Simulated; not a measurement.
# Ge_Al in Al2O3 (R-3c), charge +1, part 2 of 2

Aim: the structure, spin and electronic states of Ge_Al in Al2O3 (R-3c) with charge +1. The model is a cell of 80 host atoms with 1 Al taken out and 1 Ge put in.

Plane-wave PAW DFT, PBEsol; relaxation and single points of a defect supercell at fixed charge in a uniform background.

So far: Set-up; Relaxing the atoms, PBEsol.

### Step 3. Single point on the relaxed structure

Level of this step: plane-wave PAW DFT, PBEsol; single point of a charged defect supercell on the structure relaxed with PBEsol; PAW set soft_1.

Defect states can disperse in a cell of this size, so the energy is taken again at a 2×2×2 shifted mesh, on the relaxed structure. This run also reports how far each state near the gap is spread.

The sampling is now a 2×2×2 shifted mesh.

The input, qp1.point/input.yaml:

```yaml
crystal:
  checkpoint: "../qp1.relax.run"
  host: checkpoint
total_charge: 1
basis:
  ecutwfc: 420
  xc_grid: 2
hamiltonian:
  xc: pbesol
  pseudopotentials: { kind: paw, paw: { folder: soft_1 }, xc_functional: pbe }
kpoints:
  mp_grid: { grid: [2, 2, 2], shift: [0.5, 0.5, 0.5] }
scf:
  occupations: { method: fermi_dirac, width: 0.01 }
  max_iter: 100
output:
  forces: true
  eigenvalues: true
  charged_corrections:
    epsilon: [3.29, 3.29, 3.26]
    static_epsilon: [9.66, 9.66, 11.75]
    defect_position: [0.426023, 0.426023, 0.426023]
  eigenstates: { localisation: true }
  populations: true
  band_densities: [{ bands: [v1, v1] }, { bands: [c1, c1] }]
  write_density: true
  write_potential: true
  volumetric_format: npy
checkpoint:
  read: "../qp1.relax.run"
  write: "../qp1.point.run"
  compress: false
  write_wavefunctions: false
  write_every: 100000
```

The run is started by

```
$ dft run input.yaml --threads 4 --pin off --max-ram 7536MiB --backend cpu --events-out ev --progress --plain --runs-dir out
```

Numbers of over 12 decimals in the logs are rounded to 6 here.

The log of the run:

```text
[...]
Warning: at least one further symmetry operation maps every atom of the structure, as the run holds it, onto an atom to within 2.64e-5 (fractional), and is not used: no operation is sought that the atoms, as the run holds them, miss by more than 2.00e-5, [...]
crystal.checkpoint: the structure is that of <dir>, a `relax` run, at its step 5: its result, under pbesol at a charge of 1 e; 80 atoms read, 0 with a starting moment; crystal.structure_sha256 for this input is
[...]
Crystal: 80 atoms, lattice volume = 684.717 Å³
Basis set: ecut = 420 eV, 13355 PW (Γ), exchange–correlation on 144×144×144 points (8 copies of the dense FFT grid, shifted against one another)
Bands: 277, of which v1, the nominal top of the filled ones, is band 197 counted from 1 (196 counted from 0)
Symmetry: 1 space group operations
[...]
k-points: 4 of 8 (time reversal used)
[...]
iter 1 solved again at ethr=2.10e-7 eV; its pass at ethr=3.10e-3 eV (dr2=8.29e-4 eV) is discarded
[...]
SCF iter   6: F=-47566.264302 eV  HF=-47566.264302 eV  |F-HF|=2.32e-9  |Δ(HF+E_count)|=   3.73e-8  Δρ=1.34e-6  dr2=1.00e-8  ethr=2.54e-11  ⟨swp⟩=7.2  Hψ=6049  notcnv=0
SCF 1 converged in 6 iterations: F = -47566.264302 eV  dr2 = 1.00e-8
[...]
SCF converged after 6 iterations
Free energy (F): -47566.264302 eV
[...]
Internal energy: -47566.264302 eV  (E = F + TS)
E sigma→0 (E₀):  -47566.264302 eV
Fermi energy:    10.313216 eV
[...]
--- Forces (eV/Å), atoms counted from 1 ---
  atom   1  Al    -0.00010688    -0.00071871     0.01394750
  atom   2  Ge     0.00029484    -0.00037408     0.00493202
  [... 15 atoms left out ...]
  atom  18  O      0.00105039    -0.00067813    -0.00190755
  [... 1 atom left out ...]
  atom  20  O     -0.02020227    -0.01129377    -0.00165010
  [... 4 atoms left out ...]
  atom  25  O      0.00038099    -0.00039276    -0.00283221
  atom  26  O      0.00064528     0.02241350    -0.00085633
  [... 20 atoms left out ...]
  atom  47  O      0.00030605     0.00066346    -0.00322120
  [... 1 atom left out ...]
  atom  49  O      0.01906949    -0.01185455    -0.00077216
  [... 3 atoms left out ...]
  atom  53  Al    -0.00459258     0.00259776     0.00167947
  [... 9 atoms left out ...]
  atom  63  Al     0.00074814    -0.00487518     0.00269502
  [... 17 atoms left out ...]
  max |Σ_I F_I| component: 2.01e-5 eV/Å
[...]
F Makov-Payne    = n/a  (the rows are of the electrons' constant alone; dft place-levels tells what screens the charge)
[...]
--- Band table (eV) ---
[...]
[... further k-points left out ...]
--- Löwdin populations: 80 sites ---
  site symbol       q [e]
     0     Al      1.7337
     1     Ge     12.5754
  [... 15 atoms left out ...]
    17      O      6.7140
  [... 1 atom left out ...]
    19      O      6.6879
  [... 4 atoms left out ...]
    24      O      6.7140
    25      O      6.6879
  [... 20 atoms left out ...]
    46      O      6.7140
  [... 1 atom left out ...]
    48      O      6.6879
  [... 3 atoms left out ...]
    52     Al      1.7398
  [... 9 atoms left out ...]
    62     Al      1.7398
  [... 17 atoms left out ...]
  spilling = 0.007618 (of n_electrons = 394.000000)
--- Band densities, each state counted as filled ---
  window                                       electrons  max residual (eV)  cut levels
  bands: [v1, v1]                               2.000000             1.9e-9           0
  bands: [c1, c1]                               2.000000             2.3e-4           0
```

Wall time 88 s (4 threads of Arm Neoverse V1, shared host); peak memory 3.6 GiB.

Under PBEsol at a 2×2×2 shifted mesh the largest force component on this structure is 0.02 eV/Å.

States next to the filling edge at the first k-point, on the run's own zero (eigenstates.tsv). The participation number counts the atoms that a state is spread over, of 80; bands count from 0.

| spin | band | energy (eV) | occupation | participation | largest share on | share |
| --- | --- | --- | --- | --- | --- | --- |
| both | 191 | 7.374 | 2.00 | 43.7 | O8 | 0.03 |
| both | 192 | 7.381 | 2.00 | 44.7 | O7 | 0.04 |
| both | 193 | 7.410 | 2.00 | 43.9 | O69 | 0.04 |
| both | 194 | 7.430 | 2.00 | 30.9 | O30 | 0.05 |
| both | 195 | 7.590 | 2.00 | 46.6 | O56 | 0.03 |
| both | 196 | 7.593 | 2.00 | 46.3 | O68 | 0.03 |
| both | 197 | 13.028 | 0.00 | 9.4 | Ge2 | 0.27 |
| both | 198 | 14.356 | 0.00 | 56.8 | Ge2 | 0.07 |
| both | 199 | 15.503 | 0.00 | 74.6 | Ge2 | 0.03 |
| both | 200 | 16.310 | 0.00 | 42.8 | Ge2 | 0.10 |
| both | 201 | 16.509 | 0.00 | 34.9 | Ge2 | 0.10 |

Under PBEsol at the first k-point of a 2×2×2 shifted mesh, the highest filled state is spread over 46 of 80 atoms, and the lowest empty one, 5.43 eV above it, is spread over 9 of 80 atoms.

Löwdin populations of the atoms near the centre, and their excess over far atoms of the same element, which can also hold differences between inequivalent host sites (the log counts sites from 0):

| atom | distance from the centre (Å) | electrons | excess |
| --- | --- | --- | --- |
| Ge2 | 0.01 | 12.575 | - |
| O49 | 1.84 | 6.688 | -0.082 |
| O20 | 1.85 | 6.688 | -0.082 |
| O26 | 1.85 | 6.688 | -0.082 |
| O18 | 1.97 | 6.714 | -0.056 |
| O47 | 1.97 | 6.714 | -0.056 |
| O25 | 1.98 | 6.714 | -0.056 |
| Al1 | 2.72 | 1.734 | -0.004 |

Smooth density of the highest filled band in the ac plane at fractional y = 0.426, through the centre, with atoms of Ge and O and Al within 0.45 Å of it.

Ten steps, logarithmic in the rise over the least value, from '0' (0.00 × 1e-2 Å⁻³) to '9' (4.54 × 1e-2 Å⁻³), each cell a mean:
```
22112343110000122112442100001
12211355421000123212455420000
01210145542000012210356531000
10110023442011100110134431122
31000001221133210000012210234
43100000100256521001221101356
63310123210247743202454310368
87420145641025776411478752147
66531025774102466420368985224
34431002455310133320025786411
01110000013210001100001255420
00000000000110000001100012210
11100122100000000002332000001
12210133310011011002454310000
01110023321000000000345421000
10000001220000000000124421122
31000000100122100000012210244
53100121000134310000111001356
63211344310035632101344200357
87521367753014664201468741147
67631147996301344310258974114
34431014677420012110025775201
01110000134420000000001243200
11001210001211110001210011100
```
Columns run along a (10.3 Å), rows up along c (10.3 Å). Atoms in or near the plane, at fractional coordinates: Ge at (0.43, 0.43), O at (0.03, 0.22), O at (0.28, 0.12), Al at (0.43, 0.93), O at (0.03, 0.72), O at (0.28, 0.62), Al at (0.92, 0.43), O at (0.53, 0.22), O at (0.78, 0.12), Al at (0.93, 0.93), O at (0.53, 0.72), O at (0.78, 0.62).

Smooth density of the lowest empty band in the ac plane at fractional y = 0.426, through the centre, with atoms of Ge and O and Al within 0.45 Å of it.

Ten even steps from '_' (-0.65 Å⁻³) to '@' (0.22 Å⁻³), each cell a mean:
```
##########################################################
##########################################################
##########################################################
##########################################################
##########################################################
##########################################################
##########################################################
##########################################################
################%%@@%%####################################
################%%@@%%####################################
##########################################################
##################%%%%@@%%%%##############################
##################%%@@%%##@@%%############################
####################@@**__++@@%%##########################
####################%%@@##**@@@@##########################
######################%%@@@@@@@@%%########################
############################%%%%##########################
############################%%############################
############################%%%%##########################
##########################################################
##########################################################
##########################################################
##########################################################
##########################################################
```
Columns run along a (10.3 Å), rows up along c (10.3 Å). Atoms in or near the plane, at fractional coordinates: Ge at (0.43, 0.43), O at (0.03, 0.22), O at (0.28, 0.12), Al at (0.43, 0.93), O at (0.03, 0.72), O at (0.28, 0.62), Al at (0.92, 0.43), O at (0.53, 0.22), O at (0.78, 0.12), Al at (0.93, 0.93), O at (0.53, 0.72), O at (0.78, 0.62).

Electrostatic potential energy in the ac plane at fractional y = 0.426, through the centre, with atoms of Ge and O and Al within 0.45 Å of it. With pseudopotentials it is smooth inside the atoms' cores, unlike the true potential.

Ten even steps from '0' (-24 eV) to '9' (14 eV), each cell a mean:
```
89999999865775699999999746865
58999988875799579999988866996
47999887886578558999887885687
47899876678755458999766788655
78899875567887778999865568877
58999987556885479999975557873
03899986667884016999976667871
00589971048998202789940168995
75788983005999966788971018999
99988898413899999888996227999
99999999866789999999998767899
99999999853347899999998754568
89999999852332689999999746865
58999988863343268999988866996
47999887886333248999887875687
47899876678643247999866788655
78999875568886678999865568877
58999986557884368999975457873
03899986667883005999976667871
00589972048998202799940268995
75688984005999865788971028999
99988898414899999888996327999
99999999876789999999998867899
99999999864557999999998754568
```
Columns run along a (10.3 Å; values clipped at the 3rd and 97th percentile), rows up along c (10.3 Å). Atoms in or near the plane, at fractional coordinates: Ge at (0.43, 0.43), O at (0.03, 0.22), O at (0.28, 0.12), Al at (0.43, 0.93), O at (0.03, 0.72), O at (0.28, 0.62), Al at (0.92, 0.43), O at (0.53, 0.22), O at (0.78, 0.12), Al at (0.93, 0.93), O at (0.53, 0.72), O at (0.78, 0.62).

From the caveats of place-levels on the PBEsol run of this state at a 2×2×2 shifted mesh, each cut to its opening words:

- charge +1: it parts from the run at its places by a charge that spreads by about 1.4 Å along one vector (1.4 Å or more is wide), by its potential at epsilon [3.29, 3.29, [...]

### Step 4. What came out

```yaml
charge: +1
total_moment: none, the run has no spin polarisation
energy_gained_in_the_first_finished_relaxation_of_this_state_as_set_up: 2.04 eV, from the randomly displaced start
largest_displacement_from_the_ideal_sites: 0.06 Å
neighbours_of_ge2: O 1.85, O 1.85, O 1.85, O 1.96, O 1.96, O 1.96 Å
move_of_ge2_off_its_site: 0.01 Å
highest_filled_state_at_the_first_k_point: spread over 46 of 80 atoms
lowest_empty_state_at_the_first_k_point: 5.43 eV above it, spread over 9 of 80 atoms
```

In words: At charge +1 the cell relaxes by 2.04 eV from its start (a figure that depends in part on that start) in its first finished relaxation; after the last one (PBEsol) atoms stand up to 0.06 Å from the ideal sites; at the first k-point the highest filled state is spread over 46 of 80 atoms and the lowest empty one lies 5.43 eV above it. place-levels (PBEsol) holds charge +1 at 0 μB, and puts (+1/0) at 4.46 eV (no change of the lowest state) above the valence top, with a gap of 6.04 eV. The energy fell by 2.040 eV from the randomly displaced start; against the sites as typed, Al1 ends farthest off, by 0.06 Å, once the mean shift is taken out. Against a neutral run at the same places, place-levels reads the difference in charge as wide (1.41 Å where it is widest against the cell, wide from 1.36 Å); the carrier so read can be that of either run. Keep in mind: PBEsol makes the gap too small and tends to spread out bound carriers.

[Logs are printed without paths, hosts, clocks, repeated set-up lines and the standing remarks that a program may print on its own settings, such as how far it seeks lower states.]

[Hosts, paths, dates, database ids (printed as entryN), source tags and the programs' standing remarks are cut or masked in the printed files.]

[A defect's name tells the site on which it was built; relaxed atoms can leave that site.]

[For some hosts the program warned that the k-mesh of the response run may be too coarse for force constants and the static dielectric constant; such warnings are not shown here.]
